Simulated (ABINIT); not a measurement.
# Excitons of Mg2Ge (Fm-3m): kernels and approximations, part 2 of 3

Wanted: excitons and ε₂ of Mg2Ge (Fm-3m), with cost.

ABINIT 10.8.3; PBE and many-body steps on it, plane waves. Known limits of the many-body steps: not at the basis limit; mesh may overstate the screening; no spin-orbit coupling; coarse k mesh; bindings not settled in the k mesh.

So far. Step 5 (Excitons): The lowest state lies at 1.255 eV, 0.060 eV under the direct gap. Step 6 (Triplet (no exchange term)): The lowest triplet lies at 1.234 eV; without spin-orbit coupling triplets are dark, so no spectrum is read.

The database entry behind the starting cell differs from later determinations by our own check (0.1 to 0.3 % short, probably kX units), so it need not match the best structure at ambient conditions.

## Step 7: Beyond Tamm-Dancoff

Level of this step: Bethe-Salpeter equation on PBE with a scissors shift, plane waves, norm-conserving pseudopotentials (ABINIT).

File run.abi:

```
acell 3*1.0 Angstrom
rprim 
  -0.000000000000 3.189000000000 3.189000000000
  3.189000000000 -0.000000000000 3.189000000000
  3.189000000000 3.189000000000 -0.000000000000
ntypat 2
znucl 12 32
natom 3
typat 1 1 2
xred 
  0.250000000000 0.250000000000 0.250000000000
  0.750000000000 0.750000000000 0.750000000000
  0.000000000000 0.000000000000 0.000000000000
pp_dirpath "pseudos"
pseudos "Mg.upf, Ge.upf"
ecut 56
ngkpt 4 4 4
nshiftk 1
shiftk 0 0 0
kptopt 1
chksymbreak 0
istwfk *1
occopt 1
irdwfk 1
optdriver 99
bs_calctype 1
mbpt_sciss 0.269 eV
bs_loband 19
nband 25
bs_exchange_term 1
bs_coulomb_term 11
bs_coupling 1
bs_algorithm 1
bs_freq_mesh 0 5 0.05 eV
zcut 0.15 eV
ecuteps 4
ecutwfn 28
inclvkb 2
irdscr 1
indata_prefix "in"
outdata_prefix "out"
tmpdata_prefix "tmp"
```

On the command line:

```
OMP_NUM_THREADS=1 mpirun -n 4 abinit run.abi > log
```

Numbers of over 12 decimals in the logs are rounded to 6 here.

Output:

```text
.Version 10.8.3 of ABINIT. v10.8.2 released Aug 2026.

 Symmetries : space group Fm -3 m (#225); Bravais cF (face-center cubic)
[... echo of the input left out ...]
== DATASET  1 ==================================================================
-   mpi_nproc: 4, omp_nthreads: 1 (-1 if OMP is not activated)

--- !DatasetInfo
iteration_state: {dtset: 1, }
dimensions: {natom: 3, nkpt: 8, mband: 25, nsppol: 1, nspinor: 1, nspden: 1, mpw: 3138, }
cutoff_energies: {ecut:  28.0, pawecutdg:  -1.0, }
electrons: {nelect:   4.20000000E+01, charge:   0.00000000E+00, occopt:   1.00000000E+00, tsmear:   1.00000000E-02, }

 Exciton: Calculation of dielectric properties by solving the Bethe-Salpeter equation
 in frequency domain and reciprocal space on a transitions basis set.
 Based on a program developed by L. Reining, V. Olevano, F. Sottile,
 S. Albrecht, and G. Onida. Incorporated in ABINIT by M. Giantomassi.

.Using double precision arithmetic ; gwpc =  8

[... cell and pseudopotentials left out ...]
--------------------------------------------------------------------------------

 ==== K-mesh for the wavefunctions ====
 Number of points in the irreducible wedge :     8
[... list of points left out ...]
 Together with 48 symmetry operations and time-reversal symmetry
 yields    64 points in the full Brillouin Zone.

 ==== Q-mesh for the screening function ====
 Number of points in the irreducible wedge :     8
[... list of points left out ...]
 Together with 48 symmetry operations and time-reversal symmetry
 yields    64 points in the full Brillouin Zone.

 vcoul_init : cutoff-mode = AUXILIARY_FUNCTION
 q-points for optical limit:   1
     1)      0.000010    0.000020    0.000030
 setmesh: FFT mesh size selected  =    27x   27x   27
[...]
q = (  1.107498  0.000000  0.000000) [r.l.u.]
 q = (  0.000000  1.107498  0.000000) [r.l.u.]
 q = (  0.000000  0.000000  1.107498) [r.l.u.]
 q = (  0.000000  0.959121  0.959121) [r.l.u.]
 q = (  0.959121  0.000000  0.959121) [r.l.u.]
 q = (  0.959121  0.959121  0.000000) [r.l.u.]
 Number of electrons calculated from density =   41.8684; Expected =   42.0000
 average of density, n =  0.095652
 r_s =    1.3565
 omega_plasma =   29.8335 [eV]

. Writing resonant excitonic Hamiltonian on file out_BSR; file size=   0.00 [Gb].
. Writing coupling excitonic Hamiltonian on file out_BSC; file size=   0.00 [Gb].
. Direct diagonalization of the full excitonic Hamiltonian, Matrix size= 1536
. Using LAPACK sequential version to solve FHv = ev with H positive definite.
 First excitonic eigenvalue:    1.25 [eV].
 Last  excitonic eigenvalue:   12.69 [eV].

 GW  direct gap       1.31  0.00 [eV]
 EXC direct gap       1.25  0.00 [eV]
 EXC binding energy   0.06  0.00 [eV]

 Excitonic eigenvalues up to the GW energy gap [eV]
769 (  1.25  0.00)
770 (  1.25  0.00)
771 (  1.25  0.00)

 Macroscopic dielectric function:
 omega [eV] <KS_RPA_nlf>  <GW_RPA_nlf>  <BSE>
   0.0000  41.6704   0.0000  36.6255   0.0000  38.2554   0.0000
   0.0500  41.7035   0.2099  36.6458   0.1259  38.2828   0.1712
   0.1000  41.8034   0.4233  36.7069   0.2532  38.3653   0.3446
[...]
0.4000  43.9670   2.0335  37.9946   1.1300  40.1230   1.5768
   0.4500  44.6445   2.4237  38.3841   1.3141  40.6620   1.8479

 Writing KS-RPA macroscopic dielectric function without local fields to file: out_RPA_NLF_MDF
 Writing GW-RPA macroscopic dielectric function without local fields to file: out_GW_NLF_MDF
 Writing EXC Macroscopic dielectric function to file: out_EXC_MDF

== END DATASET(S) ==============================================================
================================================================================

 -outvars: echo values of variables after computation  --------
           etotal      0.0000000000E+00
            nband          25
             nkpt           8
          spgroup         225
 [... the other variables as echoed above ...]

 Calculation completed.
```

It took 31 s on 4 MPI ranks of AMD EPYC 9R45, shared host; peak memory 0.64 GiB; 2.1 min of CPU time.

Numbers from this step:

- direct gap of the transition levels: 1.314 eV
- transitions in the window: 768
- lowest state: 1.25 eV
- binding of the lowest state below the direct gap: 0.06449 eV
- Coulomb term of one mesh cell: 0.06816 eV

The binding is 0.95 times the screened Coulomb term of one mesh cell (0.07 eV), so it is not shown settled.

The lowest state lies at 1.250 eV, 0.064 eV under the direct gap.

The ε₂ has structure finer than the step of the table below, so its rows give means over 0.2 eV, whole bins alone (the curve runs from 0 to 5 eV). Peaks (eV: height): BSE 1.25: 45.0, 1.95: 94.5, 2.75: 79.0; no electron-hole interaction 1.30: 31.9, 2.10: 83.8, 2.85: 109; Kohn-Sham, no shift 1.05: 32.1, 1.80: 82.8, 2.60: 108.

Mean over the three Cartesian directions of q; broadening 0.15 eV; transition window only. Limits: finite bands, cutoff and mesh; no spin-orbit coupling; exciton not shown settled in the k mesh. ε₂ against photon energy; means over each step:

| photon energy (eV) | BSE | no electron-hole interaction | Kohn-Sham, no shift |
| --- | --- | --- | --- |
| 0.2 | 0.716 | 0.521 | 0.888 |
| 0.4 | 1.60 | 1.14 | 2.07 |
| 0.6 | 2.96 | 2.03 | 4.26 |
| 0.8 | 5.71 | 3.63 | 10.5 |
| 1.0 | 13.8 | 7.67 | 27.0 |
| 1.2 | 37.0 | 21.4 | 20.9 |
| 1.4 | 30.1 | 26.0 | 17.5 |
| 1.6 | 25.3 | 16.5 | 38.0 |
| 1.8 | 59.9 | 27.1 | 76.7 |
| 2.0 | 81.7 | 67.5 | 50.5 |
| 2.2 | 40.6 | 63.8 | 37.7 |
| 2.4 | 32.4 | 38.5 | 62.4 |
| 2.6 | 50.9 | 47.4 | 101 |
| 2.8 | 70.5 | 97.0 | 53.5 |
| 3.0 | 35.4 | 72.2 | 25.9 |
| 3.2 | 16.8 | 31.7 | 15.7 |
| 3.4 | 10.3 | 18.5 | 16.4 |
| 3.6 | 10.3 | 14.7 | 21.3 |
| 3.8 | 13.8 | 20.1 | 15.8 |
| 4.0 | 13.1 | 19.7 | 6.39 |
| 4.2 | 5.72 | 8.55 | 3.81 |
| 4.4 | 3.19 | 4.35 | 3.52 |
| 4.6 | 3.00 | 3.51 | 3.44 |
| 4.8 | 3.04 | 3.53 | 2.99 |

## Step 8: Dielectric constant by perturbation theory

The response to a uniform field gives ε∞, a yardstick for the screening that GW builds on its mesh.

This step: DFT, PBE, linear response to an electric field, plane waves, norm-conserving pseudopotentials.

File run.abi:

```
acell 3*1.0 Angstrom
rprim 
  -0.000000000000 3.189000000000 3.189000000000
  3.189000000000 -0.000000000000 3.189000000000
  3.189000000000 3.189000000000 -0.000000000000
ntypat 2
znucl 12 32
natom 3
typat 1 1 2
xred 
  0.250000000000 0.250000000000 0.250000000000
  0.750000000000 0.750000000000 0.750000000000
  0.000000000000 0.000000000000 0.000000000000
pp_dirpath "pseudos"
pseudos "Mg.upf, Ge.upf"
ecut 56
ngkpt 6 6 6
nshiftk 1
shiftk 0.5 0.5 0.5
chksymbreak 0
ndtset 3
nband 21
occopt 1
istwfk *1
nstep 60
tolwfr1 1e-18
iscf2 -3
rfelfd2 2
kptopt2 2
getwfk2 1
tolwfr2 1e-18
rfelfd3 3
kptopt3 2
getwfk3 1
getddk3 2
tolvrs3 1e-08
rfdir 1 1 1
nqpt2 1
nqpt3 1
qpt 0 0 0
prtwf3 0
prtden 0
optforces1 0
optstress1 0
kptopt1 1
indata_prefix "in"
outdata_prefix "out"
tmpdata_prefix "tmp"
```

Output:

```text
.Version 10.8.3 of ABINIT. v10.8.2 released Aug 2026.

 DATASET    1 : space group Fm -3 m (#225); Bravais cF (face-center cubic)
[... echo of the input left out ...]
== DATASET  1 ==================================================================
-   mpi_nproc: 4, omp_nthreads: 1 (-1 if OMP is not activated)

--- !DatasetInfo
iteration_state: {dtset: 1, }
dimensions: {natom: 3, nkpt: 28, mband: 21, nsppol: 1, nspinor: 1, nspden: 1, mpw: 8787, }
cutoff_energies: {ecut:  56.0, pawecutdg:  -1.0, }
[...]
(from electric field response)
   if specified in the inputs, charge neutrality has been imposed
     j1       j2             matrix element
  dir pert dir pert     real part    imaginary part

[...]
2    3   3    5         0.0000000000         0.0000000000
   3    3   3    5        -3.7809142906         0.0000000000

== END DATASET(S) ==============================================================
================================================================================

 -outvars: echo values of variables after computation  --------
          spgroup         225
 [... the other variables as echoed above ...]

 Calculation completed.
```

Elapsed: 5.9 min, on 4 MPI ranks; peak memory 1.5 GiB; 24 min of CPU time.

The field response gives a mean ε∞ of 18.72, which the model screening below takes as its input.

## Step 9: Model screening

This step: Bethe-Salpeter equation on PBE with a scissors shift, plane waves, norm-conserving pseudopotentials.

File run.abi:

```
acell 3*1.0 Angstrom
rprim 
  -0.000000000000 3.189000000000 3.189000000000
  3.189000000000 -0.000000000000 3.189000000000
  3.189000000000 3.189000000000 -0.000000000000
ntypat 2
znucl 12 32
natom 3
typat 1 1 2
xred 
  0.250000000000 0.250000000000 0.250000000000
  0.750000000000 0.750000000000 0.750000000000
  0.000000000000 0.000000000000 0.000000000000
pp_dirpath "pseudos"
pseudos "Mg.upf, Ge.upf"
ecut 56
ngkpt 4 4 4
nshiftk 1
shiftk 0 0 0
kptopt 1
chksymbreak 0
istwfk *1
occopt 1
irdwfk 1
optdriver 99
bs_calctype 1
mbpt_sciss 0.269 eV
bs_loband 19
nband 26
bs_exchange_term 1
bs_coulomb_term 21
bs_coupling 0
bs_algorithm 2
bs_freq_mesh 0 7 0.05 eV
zcut 0.15 eV
ecuteps 4
ecutwfn 28
inclvkb 2
mdf_epsinf 18.72
irdden 1
bs_haydock_niter 300
bs_haydock_tol -0.02 0
indata_prefix "in"
outdata_prefix "out"
tmpdata_prefix "tmp"
```

Output:

```text
.Version 10.8.3 of ABINIT. v10.8.2 released Aug 2026.

 Symmetries : space group Fm -3 m (#225); Bravais cF (face-center cubic)
[... echo of the input left out ...]
== DATASET  1 ==================================================================
-   mpi_nproc: 4, omp_nthreads: 1 (-1 if OMP is not activated)

--- !DatasetInfo
iteration_state: {dtset: 1, }
dimensions: {natom: 3, nkpt: 8, mband: 26, nsppol: 1, nspinor: 1, nspden: 1, mpw: 3138, }
cutoff_energies: {ecut:  28.0, pawecutdg:  -1.0, }
[...]
0.0500  41.8431   0.2100  36.7791   0.1260  39.8493   0.1751
   0.1000  41.9429   0.4235  36.8403   0.2533  39.9335   0.3525
[...]
0.4000  44.1072   2.0340  38.1285   1.1304  41.7321   1.6261
   0.4500  44.7849   2.4243  38.5182   1.3146  42.2856   1.9112

== END DATASET(S) ==============================================================
================================================================================

 -outvars: echo values of variables after computation  --------
           etotal      0.0000000000E+00
            nband          26
             nkpt           8
          spgroup         225
 [... the other variables as echoed above ...]

 Calculation completed.
```

Wall time 19 s (4 MPI ranks); peak memory 0.6 GiB; 77 s of CPU time.

Numbers from this step:

| Item | Value |
| --- | --- |
| direct gap of the transition levels | 1.314 eV |
| transitions in the window | 960 |
| Coulomb term of one mesh cell | 0.1360 eV |

## Step 10: Empty states on the mesh, 6×6×6 mesh, 36 bands

This step: DFT, PBE, plane waves, norm-conserving pseudopotentials.

File run.abi:

```
acell 3*1.0 Angstrom
rprim 
  -0.000000000000 3.189000000000 3.189000000000
  3.189000000000 -0.000000000000 3.189000000000
  3.189000000000 3.189000000000 -0.000000000000
ntypat 2
znucl 12 32
natom 3
typat 1 1 2
xred 
  0.250000000000 0.250000000000 0.250000000000
  0.750000000000 0.750000000000 0.750000000000
  0.000000000000 0.000000000000 0.000000000000
pp_dirpath "pseudos"
pseudos "Mg.upf, Ge.upf"
ecut 56
ngkpt 6 6 6
nshiftk 1
shiftk 0.11 0.21 0.31
kptopt 3
chksymbreak 0
iscf -2
irdden 1
istwfk *1
nband 36
nbdbuf 4
tolwfr 1e-09
nstep 60
prtvol 0
indata_prefix "in"
outdata_prefix "out"
tmpdata_prefix "tmp"
```

Output:

```text
.Version 10.8.3 of ABINIT. v10.8.2 released Aug 2026.

 Symmetries : space group Fm -3 m (#225); Bravais cF (face-center cubic)
[... echo of the input left out ...]
== DATASET  1 ==================================================================
-   mpi_nproc: 4, omp_nthreads: 1 (-1 if OMP is not activated)

--- !DatasetInfo
iteration_state: {dtset: 1, }
dimensions: {natom: 3, nkpt: 216, mband: 36, nsppol: 1, nspinor: 1, nspden: 1, mpw: 8789, }
cutoff_energies: {ecut:  56.0, pawecutdg:  -1.0, }
[...]
-0.68622   -0.17586    0.17270    0.18010    0.18166    0.22942    0.28440    0.28780
   0.28905    0.39506    0.40554    0.41231    0.44377    0.44490    0.45603    0.58615
   0.83347    0.83772    0.84982    0.87846
 prteigrs : prtvol=0 or 1, do not print more k-points.

== END DATASET(S) ==============================================================
================================================================================

 -outvars: echo values of variables after computation  --------
            nband          36
             nkpt         216
          spgroup         225
 [... the other variables as echoed above ...]

 Calculation completed.
```

The job ended after 2.3 min (4 MPI ranks; peak memory 1.4 GiB).

This step gave:

| Property | Result |
| --- | --- |
| gap | 0.2109 eV |
| k of the valence top | 0.0183, 0.035, 0.0517 |
| k of the conduction bottom | 0.0183, -0.465, -0.4483 |
| least direct gap | 1.300 eV |
| k points computed | 216 |
| lowest point of the top converged band, above the valence top | 11.01 eV |

On this mesh the gap is 0.211 eV.

## Step 11: Denser, shifted k mesh (6×6×6)

This step: Bethe-Salpeter equation on PBE with a scissors shift, plane waves, norm-conserving pseudopotentials.

run.abi, as its differences from that of step 10:

```diff
@@ -21,10 +21,23 @@
 chksymbreak 0
-iscf -2
+istwfk *1
+occopt 1
+irdwfk 1
+optdriver 99
+bs_calctype 1
+mbpt_sciss 0.269 eV
+bs_loband 19
+nband 26
+bs_exchange_term 1
+bs_coulomb_term 21
+bs_coupling 0
+bs_algorithm 2
+bs_freq_mesh 0 8 0.05 eV
+zcut 0.15 eV
+ecuteps 3
+ecutwfn 28
+inclvkb 2
+mdf_epsinf 18.72
 irdden 1
-istwfk *1
-nband 36
-nbdbuf 4
-tolwfr 1e-09
-nstep 60
-prtvol 0
+bs_haydock_niter 300
+bs_haydock_tol -0.02 0
 indata_prefix "in"
```

Output:

```text
.Version 10.8.3 of ABINIT. v10.8.2 released Aug 2026.

 Symmetries : space group Fm -3 m (#225); Bravais cF (face-center cubic)
[... echo of the input left out ...]
== DATASET  1 ==================================================================
-   mpi_nproc: 4, omp_nthreads: 1 (-1 if OMP is not activated)

--- !DatasetInfo
iteration_state: {dtset: 1, }
dimensions: {natom: 3, nkpt: 216, mband: 26, nsppol: 1, nspinor: 1, nspden: 1, mpw: 3121, }
cutoff_energies: {ecut:  28.0, pawecutdg:  -1.0, }
[...]
0.0500  20.3491   0.0503  18.4952   0.0354  19.2828   0.0431
   0.1000  20.3737   0.1009  18.5127   0.0710  19.3040   0.0864
[...]
0.4000  20.8843   0.4342  18.8713   0.2996  19.7410   0.3683
   0.4500  21.0356   0.4992  18.9763   0.3423  19.8697   0.4220

== END DATASET(S) ==============================================================
================================================================================

 -outvars: echo values of variables after computation  --------
           etotal      0.0000000000E+00
            nband          26
             nkpt         216
          spgroup         225
 [... the other variables as echoed above ...]

 Calculation completed.
```

Run time: 3.1 min. Hardware: 4 MPI ranks; peak memory 7.6 GiB.

Numbers from this step:

```
direct gap of the transition levels : 1.569 eV
transitions in the window           : 3240
Coulomb term of one mesh cell       : 0.09064 eV
```

Mean over the three Cartesian directions of q; broadening 0.15 eV; transition window only. Limits: finite bands, cutoff and mesh; no spin-orbit coupling; exciton not shown settled in the k mesh. The ε₂ by photon energy; read off at these points:

| photon energy (eV) | BSE | no electron-hole interaction | Kohn-Sham, no shift |
| --- | --- | --- | --- |
| 0.00 | 0 | 0 | 0 |
| 0.20 | 0.170 | 0.140 | 0.199 |
| 0.40 | 0.358 | 0.292 | 0.422 |
| 0.60 | 0.587 | 0.472 | 0.704 |
| 0.80 | 0.899 | 0.704 | 1.11 |
| 1.00 | 1.39 | 1.04 | 1.87 |
| 1.20 | 2.36 | 1.62 | 3.89 |
| 1.40 | 5.13 | 2.98 | 5.84 |
| 1.60 | 7.23 | 5.81 | 7.93 |
| 1.80 | 10.9 | 6.67 | 19.5 |
| 2.00 | 27.5 | 13.9 | 26.2 |
| 2.10 | 31.9 | 22.1 | 23.2 |
| 2.20 | 28.8 | 26.9 | 23.1 |
| 2.40 | 26.6 | 22.8 | 34.8 |
| 2.60 | 39.8 | 28.4 | 55.2 |
| 2.70 | 47.3 | 38.4 | 58.1 |
| 2.80 | 49.8 | 49.5 | 51.9 |
| 2.95 | 44.3 | 58.2 | 31.6 |
| 3.00 | 39.6 | 57.2 | 25.5 |
| 3.20 | 18.6 | 34.3 | 15.2 |
| 3.40 | 12.0 | 16.9 | 14.4 |
| 3.60 | 11.3 | 14.0 | 15.5 |
| 3.80 | 12.4 | 15.5 | 13.2 |
| 4.00 | 11.0 | 14.4 | 10.6 |
| 4.20 | 9.10 | 11.5 | 9.01 |
| 4.40 | 7.89 | 9.32 | 8.30 |
| 4.60 | 7.28 | 8.56 | 7.74 |
| 4.80 | 7.17 | 8.06 | 6.83 |
| 5.00 | 6.63 | 7.05 | 6.11 |
| 5.20 | 6.42 | 6.45 | 5.23 |
| 5.40 | 5.73 | 5.55 | 4.24 |
| 5.60 | 5.02 | 4.59 | 3.37 |
| 5.80 | 4.22 | 3.68 | 2.91 |
| 6.00 | 3.67 | 2.97 | 2.55 |
| 6.20 | 3.44 | 2.76 | 2.05 |
| 6.40 | 3.00 | 2.16 | 1.76 |
| 6.60 | 2.67 | 1.88 | 1.40 |
| 6.80 | 2.15 | 1.51 | 1.23 |
| 7.00 | 1.92 | 1.30 | 1.03 |
| 7.20 | 1.63 | 1.09 | 0.967 |
| 7.40 | 1.58 | 0.985 | 0.844 |
| 7.60 | 1.47 | 0.895 | 0.760 |
| 7.80 | 1.42 | 0.801 | 0.644 |

## Step 12: Empty states on the mesh, 6×6×6 mesh, 36 bands

This step: DFT, PBE, plane waves, norm-conserving pseudopotentials.

run.abi, as its differences from that of step 11:

```diff
@@ -21,23 +21,10 @@
 chksymbreak 0
+iscf -2
+irdden 1
 istwfk *1
-occopt 1
-irdwfk 1
-optdriver 99
-bs_calctype 1
-mbpt_sciss 0.269 eV
-bs_loband 19
-nband 26
-bs_exchange_term 1
-bs_coulomb_term 21
-bs_coupling 0
-bs_algorithm 2
-bs_freq_mesh 0 8 0.05 eV
-zcut 0.15 eV
-ecuteps 3
-ecutwfn 28
-inclvkb 2
-mdf_epsinf 18.72
-irdden 1
-bs_haydock_niter 300
-bs_haydock_tol -0.02 0
+nband 36
+nbdbuf 4
+tolwfr 1e-09
+nstep 60
+prtvol 0
 indata_prefix "in"
```

Output:

```text
.Version 10.8.3 of ABINIT. v10.8.2 released Aug 2026.

 Symmetries : space group Fm -3 m (#225); Bravais cF (face-center cubic)
[... echo of the input left out ...]
== DATASET  1 ==================================================================
-   mpi_nproc: 4, omp_nthreads: 1 (-1 if OMP is not activated)

--- !DatasetInfo
iteration_state: {dtset: 1, }
dimensions: {natom: 3, nkpt: 216, mband: 36, nsppol: 1, nspinor: 1, nspden: 1, mpw: 8789, }
cutoff_energies: {ecut:  56.0, pawecutdg:  -1.0, }
[...]
-0.68622   -0.17586    0.17270    0.18010    0.18166    0.22942    0.28440    0.28780
   0.28905    0.39506    0.40554    0.41231    0.44377    0.44490    0.45603    0.58615
   0.83347    0.83772    0.84982    0.87846
 prteigrs : prtvol=0 or 1, do not print more k-points.

== END DATASET(S) ==============================================================
================================================================================

 -outvars: echo values of variables after computation  --------
            nband          36
             nkpt         216
          spgroup         225
 [... the other variables as echoed above ...]

 Calculation completed.
```

It took 2.3 min on 4 MPI ranks; peak memory 1.4 GiB.

Numbers from this step:

| Item | Value |
| --- | --- |
| gap | 0.2109 eV |
| k of the valence top | 0.0183, 0.035, 0.0517 |
| k of the conduction bottom | 0.0183, -0.465, -0.4483 |
| least direct gap | 1.300 eV |
| k points computed | 216 |
| lowest point of the top converged band, above the valence top | 11.01 eV |

On this mesh the gap is 0.211 eV.

[end of part 2 of 3]

[Paths, hosts, dates, memory and timing lines, banners, echoed tables and standing remarks are left out of the program output.]

[Logs are printed without paths, hosts, clocks, repeated set-up lines and the standing remarks that a program may print on its own settings, such as how far it seeks lower states.]

[Runs of the session that timed out or met a known fault of the program may be left out.]

[Hosts, paths, dates, database ids (printed as entryN), source tags and the programs' standing remarks are cut or masked in the printed files.]

[G0W0 gaps are taken among the corrected bands and points alone; a level outside them can change the order at an edge.]

[Where the unnamed code stands beside ABINIT at settings called matched, ABINIT's density can come from a denser mesh and the files from another edition; pairs whose starting gaps differed by over 0.03 eV were left out, so agreement reads better than it is.]
